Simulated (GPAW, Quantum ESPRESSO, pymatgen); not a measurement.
## V3Ge: a ladder of relaxations against experiment

The experiment: a structure determination of V3Ge (Zeitschrift fuer Naturforschung, Teil A. Physikalische Chemie, Kosmophysik (2,1947-32,1977) 24 1134 1969; from the Crystallography Open Database) gives coordinates of symmetry Pm-3n and, in the standard setting, a = 4.7800 Å; the temperature isn't stated. The entry comes from a compilation or from a paper whose title names another subject. Of 3 other database entries left by a screen for date, conditions and known doubts (one for each paper, copies merged, outliers from papers on other subjects dropped), 3 agree within 0.3 % on the edges; their volumes differ by -0.8 to +0.3 %. The edges are given to two decimals, so volume errors under about 0.3 % aren't resolved. The runs start from another database entry of the same phase, one of these (a = 4.7750 Å). The calculations give a static lattice, without the thermal and zero-point expansion that the measured cell holds, so a cell somewhat smaller than measured can be the better one. How near does each level of theory come, and at what cost?

Program: Quantum ESPRESSO 7.5. Level of theory: plane-wave DFT, scalar-relativistic, without spin-orbit coupling; levels PBEsol, LDA, vdW-DF-cx, rev-vdW-DF2 and PBEsol-D3(BJ), program as each step says. Results are calculated unless marked as measured.

Report form: the programs' logs are mostly left out.

## (1) Starting point

The structure is cubic, space group Pm-3n (No. 223). Conventional cell: a = 4.775 Å, b = 4.775 Å, c = 4.775 Å, α = 90.00°, β = 90.00°, γ = 90.00°. Nearest to V lie 2 V at 2.39 Å and 4 Ge at 2.67 Å. Nearest to Ge lie 12 V at 2.67 Å. Farther neighbours are not listed.

## (2) PBEsol, the base run (Quantum ESPRESSO, GBRV 1.5 ultrasoft)

The work starts with PBEsol at the base settings of this series. The cutoff is 544 eV.

File pw.in:

```
&control
  calculation = 'vc-relax'
  pseudo_dir = './'
  outdir = './tmp'
  disk_io = 'none'
  tstress = .true.
  tprnfor = .true.
  forc_conv_thr = 3.89e-04
  etot_conv_thr = 1.0e-4
  nstep = 60
/
&system
  ibrav = 0
  nat = 8
  ntyp = 2
  ecutwfc = 40
  ecutrho = 240
  occupations = 'smearing'
  smearing = 'fd'
  degauss = 0.00367
  nspin = 2
  starting_magnetization(1) = 0.40
/
&electrons
  conv_thr = 4.0e-08
  mixing_beta = 0.4
  electron_maxstep = 120
/
&ions
/
&cell
  press_conv_thr = 0.15
/
ATOMIC_SPECIES
  V 50.941 v_pbesol_v1.4.uspp.F.UPF
  Ge 72.630 ge_pbesol_v1.4.uspp.F.UPF
CELL_PARAMETERS angstrom
  4.77500000 0.00000000 0.00000000
  0.00000000 4.77500000 0.00000000
  0.00000000 0.00000000 4.77500000
ATOMIC_POSITIONS crystal
  V 0.25000000 0.00000000 0.50000000
  V 0.50000000 0.75000000 0.00000000
  V 0.75000000 0.00000000 0.50000000
  V 0.50000000 0.25000000 0.00000000
  V 0.00000000 0.50000000 0.75000000
  V 0.00000000 0.50000000 0.25000000
  Ge 0.00000000 0.00000000 0.00000000
  Ge 0.50000000 0.50000000 0.50000000
K_POINTS automatic
  7 7 7 0 0 0
```

Launch:

```
OMP_NUM_THREADS=1 mpirun -n 8 pw.x -nk 8 -in pw.in > pw.x.log
```

Wall time 1.8 min (8 MPI ranks of Arm Neoverse V2, shared host); peak memory 0.99 GiB; 15 min of CPU time.

Relaxation path:

| step | energy less that of the first step (eV) | largest force (eV/Å) | volume (Å³) |
| --- | --- | --- | --- |
| 1 | 0.0000 | 0.0000 | 108.87 |
| 2 | -0.1278 | 0.0000 | 104.36 |
| 3 | -0.1283 | 0.0000 | 104.04 |
| 4 | -0.1283 | 0.0000 | 104.07 |
| 5 | -0.1277 | 0.0000 | 104.07 |

| conventional cell, symmetrised | before | after | change |
| --- | --- | --- | --- |
| a (Å) | 4.775 | 4.704 | -1.5 % |
| b (Å) | 4.775 | 4.704 | -1.5 % |
| c (Å) | 4.775 | 4.704 | -1.5 % |
| volume (Å³/atom) | 13.61 | 13.01 | -4.4 % |

The relaxed structure:

```cif
data_structure
_symmetry_space_group_name_H-M 'P 1'
_symmetry_Int_Tables_number 1
_cell_length_a 4.7037
_cell_length_b 4.7037
_cell_length_c 4.7037
_cell_angle_alpha 90.000
_cell_angle_beta 90.000
_cell_angle_gamma 90.000
_cell_volume 104.07
loop_
_atom_site_label
_atom_site_type_symbol
_atom_site_fract_x
_atom_site_fract_y
_atom_site_fract_z
_atom_site_occupancy
V1 V 0.25000 0.00000 0.50000 1
V2 V 0.50000 0.75000 0.00000 1
V3 V 0.75000 0.00000 0.50000 1
V4 V 0.50000 0.25000 0.00000 1
V5 V 0.00000 0.50000 0.75000 1
V6 V 0.00000 0.50000 0.25000 1
Ge7 Ge 0.00000 0.00000 0.00000 1
Ge8 Ge 0.50000 0.50000 0.50000 1
```

Quantum ESPRESSO ends a cell relaxation with one calculation on a basis chosen anew, whose energy isn't comparable with those of the walk. The program keeps the symmetry of the start, so no distortion to lower symmetry was tested.

Conventional cell: a = 4.7037 Å (-1.60 %); volume 13.009 Å³ an atom; the starting moments died out.

PBEsol: volume error -4.7 %.

## (3) LDA

LDA binds too strongly as a rule, so it should give a small cell.

pw.in, as its differences from that of step 2:

```diff
@@ -34,4 +34,4 @@
 ATOMIC_SPECIES
-  V 50.941 v_pbesol_v1.4.uspp.F.UPF
-  Ge 72.630 ge_pbesol_v1.4.uspp.F.UPF
+  V 50.941 v_lda_v1.4.uspp.F.UPF
+  Ge 72.630 ge_lda_v1.4.uspp.F.UPF
 CELL_PARAMETERS angstrom
```

Wall time 1.7 min (8 MPI ranks); peak memory 0.94 GiB.

Conventional cell: a = 4.6592 Å (-2.53 %); volume 12.643 Å³ an atom; the starting moments died out.

LDA: volume error -7.4 %, against -4.7 % for PBEsol; the edges move by 0.95 % at most.

## (4) vdW-DF-cx

vdW-DF-cx is a nonlocal functional that holds dispersion in the density itself; it runs on the PBE potentials.

pw.in, as its differences from that of step 3:

```diff
@@ -20,2 +20,3 @@
   degauss = 0.00367
+  input_dft = 'vdw-df-cx'
   nspin = 2
@@ -34,4 +35,4 @@
 ATOMIC_SPECIES
-  V 50.941 v_lda_v1.4.uspp.F.UPF
-  Ge 72.630 ge_lda_v1.4.uspp.F.UPF
+  V 50.941 v_pbe_v1.4.uspp.F.UPF
+  Ge 72.630 ge_pbe_v1.4.uspp.F.UPF
 CELL_PARAMETERS angstrom
```

It took 2.3 min on 8 MPI ranks; peak memory 1.6 GiB.

Conventional cell: a = 4.7074 Å (-1.52 %); volume 13.039 Å³ an atom; the starting moments died out.

vdW-DF-cx: volume error -4.5 %, against -4.7 % for PBEsol; the edges move by 0.08 % at most.

## (5) rev-vdW-DF2

rev-vdW-DF2 pairs the second vdW-DF kernel with a softer exchange; it runs on the PBE potentials.

pw.in, as its differences from that of step 4:

```diff
@@ -20,3 +20,3 @@
   degauss = 0.00367
-  input_dft = 'vdw-df-cx'
+  input_dft = 'vdw-df2-b86r'
   nspin = 2
```

Wall time 2.4 min (8 MPI ranks); peak memory 1.6 GiB.

Conventional cell: a = 4.7283 Å (-1.08 %); volume 13.214 Å³ an atom; the starting moments died out.

rev-vdW-DF2: volume error -3.2 %, against -4.7 % for PBEsol; the edges move by 0.52 % at most.

## (6) PBEsol (QE, PseudoDojo)

Quantum ESPRESSO runs PBEsol again with another set of potentials, PseudoDojo 0.4.1 norm-conserving, and a cutoff of 1143 eV that wasn't tested.

pw.in, as its differences from that of step 5:

```diff
@@ -15,4 +15,4 @@
   ntyp = 2
-  ecutwfc = 40
-  ecutrho = 240
+  ecutwfc = 84
+  ecutrho = 336
   occupations = 'smearing'
@@ -20,3 +20,2 @@
   degauss = 0.00367
-  input_dft = 'vdw-df2-b86r'
   nspin = 2
@@ -35,4 +34,4 @@
 ATOMIC_SPECIES
-  V 50.941 v_pbe_v1.4.uspp.F.UPF
-  Ge 72.630 ge_pbe_v1.4.uspp.F.UPF
+  V 50.941 V.upf
+  Ge 72.630 Ge.upf
 CELL_PARAMETERS angstrom
```

The job ended after 6.6 min (8 MPI ranks; peak memory 1.6 GiB; 53 min of CPU time).

Conventional cell: a = 4.7061 Å (-1.55 %); volume 13.028 Å³ an atom; the starting moments died out.

PBEsol (QE, PseudoDojo): volume error -4.6 %, against -4.7 % for PBEsol; the edges move by 0.05 % at most.

## (7) PBEsol-D3(BJ)

A dispersion term is added to PBEsol, to see how much it pulls the cell in.

pw.in, as its differences from that of step 6:

```diff
@@ -15,4 +15,4 @@
   ntyp = 2
-  ecutwfc = 84
-  ecutrho = 336
+  ecutwfc = 40
+  ecutrho = 240
   occupations = 'smearing'
@@ -20,2 +20,5 @@
   degauss = 0.00367
+  vdw_corr = 'dft-d3'
+  dftd3_version = 4
+  dftd3_threebody = .false.
   nspin = 2
@@ -34,4 +37,4 @@
 ATOMIC_SPECIES
-  V 50.941 V.upf
-  Ge 72.630 Ge.upf
+  V 50.941 v_pbesol_v1.4.uspp.F.UPF
+  Ge 72.630 ge_pbesol_v1.4.uspp.F.UPF
 CELL_PARAMETERS angstrom
```

Elapsed: 1.8 min, on 8 MPI ranks; peak memory 1.1 GiB.

Conventional cell: a = 4.6433 Å (-2.86 %); volume 12.514 Å³ an atom; the starting moments died out.

PBEsol-D3(BJ): volume error -8.3 %, against -4.7 % for PBEsol; the edges move by 1.28 % at most.

## (8) Side by side

| run | Δa (%) | ΔV (%) | wall time |
| --- | --- | --- | --- |
| PBEsol | -1.60 | -4.7 | 1.8 min |
| LDA | -2.53 | -7.4 | 1.7 min |
| vdW-DF-cx | -1.52 | -4.5 | 2.3 min |
| rev-vdW-DF2 | -1.08 | -3.2 | 2.4 min |
| PBEsol (QE, PseudoDojo) | -1.55 | -4.6 | 6.6 min |
| PBEsol-D3(BJ) | -2.86 | -8.3 | 1.8 min |

Quantum ESPRESSO times are on 8 MPI ranks of Arm Neoverse V2, shared host.

## (9) Outcome

- measured volume: 13.652 Å³ an atom
- range over the levels shown, base settings: -8.3 to -3.2 %
- a, rev-vdW-DF2: 4.7283 Å (measured 4.7800 Å)

What this shows: Among the levels shown here at base settings, second runs of a level in another program or with other potentials apart, nearest the measured volume is rev-vdW-DF2 (-3.2 %) and furthest PBEsol-D3(BJ) (-8.3 %). Thermal and zero-point motion add to the measured volume, from a few tenths of a percent in stiff or open networks to a few percent in soft salts, soft metals and crystals of the lightest elements, and a static lattice lacks it, so the fair target lies somewhat below the measured value, by an amount that wasn't calculated. The other entries differ from the reference by up to 0.8 % in volume. The order among levels that lie close together is therefore not settled, and convergence was looked at for the base level at most. PBEsol adds 2.7 points of volume to LDA, and both lie below the measurement. Dispersion changes the volume by -3.6 points in PBEsol-D3(BJ). PBEsol (QE, PseudoDojo) lands +0.1 points from the PBEsol run with GBRV potentials; its own cutoff and mesh weren't tested. Among the Quantum ESPRESSO levels shown, wall times run from 1.7 min (LDA) to 2.4 min (rev-vdW-DF2); they depend on the number of relaxation steps and on a shared host as well as on the functional. The series held 10 more runs that this account leaves out, of which 2 used unsound settings on purpose and 1 other didn't finish. Their results may lie outside the ranges given here.

[Logs are printed without paths, hosts, clocks, repeated set-up lines and the standing remarks that a program may print on its own settings, such as how far it seeks lower states.]

[Hosts, paths, dates, database ids (printed as entryN), source tags and the programs' standing remarks are cut or masked in the printed files.]

[Quantum ESPRESSO's closing line is left out.]
